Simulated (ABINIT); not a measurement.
Planning a run of ABINIT 10.8.3.22 (patched build) on AlP (F-43m). The input:

```
acell 3*1.0 Angstrom
rprim 
  -0.000000000000 2.725500000000 2.725500000000
  2.725500000000 -0.000000000000 2.725500000000
  2.725500000000 2.725500000000 -0.000000000000
ntypat 2
znucl 13 15
natom 2
typat 1 2
xred 
  0.000000000000 0.000000000000 0.000000000000
  0.250000000000 0.250000000000 0.250000000000
pp_dirpath "pseudos"
pseudos "Al.upf, P.upf"
ecut 18
ngkpt 4 4 4
nshiftk 1
shiftk 0 0 0
kptopt 1
chksymbreak 0
istwfk *1
occopt 1
irdwfk 1
optdriver 3
nband 240
ecuteps 8.3
inclvkb 2
awtr 1
symchi 1
gwcalctyp 1
nfreqre 0
nfreqim 8
gwrpacorr 1
indata_prefix "in"
outdata_prefix "out"
tmpdata_prefix "tmp"
```

The database entry behind the starting cell differs from later determinations by our own check (0.1 to 0.3 % short, probably kX units), so it need not match the best structure at ambient conditions.

```sh
abinit run.abi > log
```

Question: Estimate wall time and host memory on 1 MPI rank of Intel Xeon 6975P-C (Granite Rapids), shared host.

It took 2.6 min; on shared hardware allow 78 s to 5.2 min. Peak host memory was 0.51 GiB.

[Paths, hosts, dates, memory and timing lines, banners, echoed tables and standing remarks are left out of the program output.]

[Logs are printed without paths, hosts, clocks, repeated set-up lines and the standing remarks that a program may print on its own settings, such as how far it seeks lower states.]

[Runs of the session that timed out or met a known fault of the program may be left out.]

[Hosts, paths, dates, database ids (printed as entryN), source tags and the programs' standing remarks are cut or masked in the printed files.]

[G0W0 gaps are taken among the corrected bands and points alone; a level outside them can change the order at an edge.]

[Where the unnamed code stands beside ABINIT at settings called matched, ABINIT's density can come from a denser mesh and the files from another edition; pairs whose starting gaps differed by over 0.03 eV were left out, so agreement reads better than it is.]
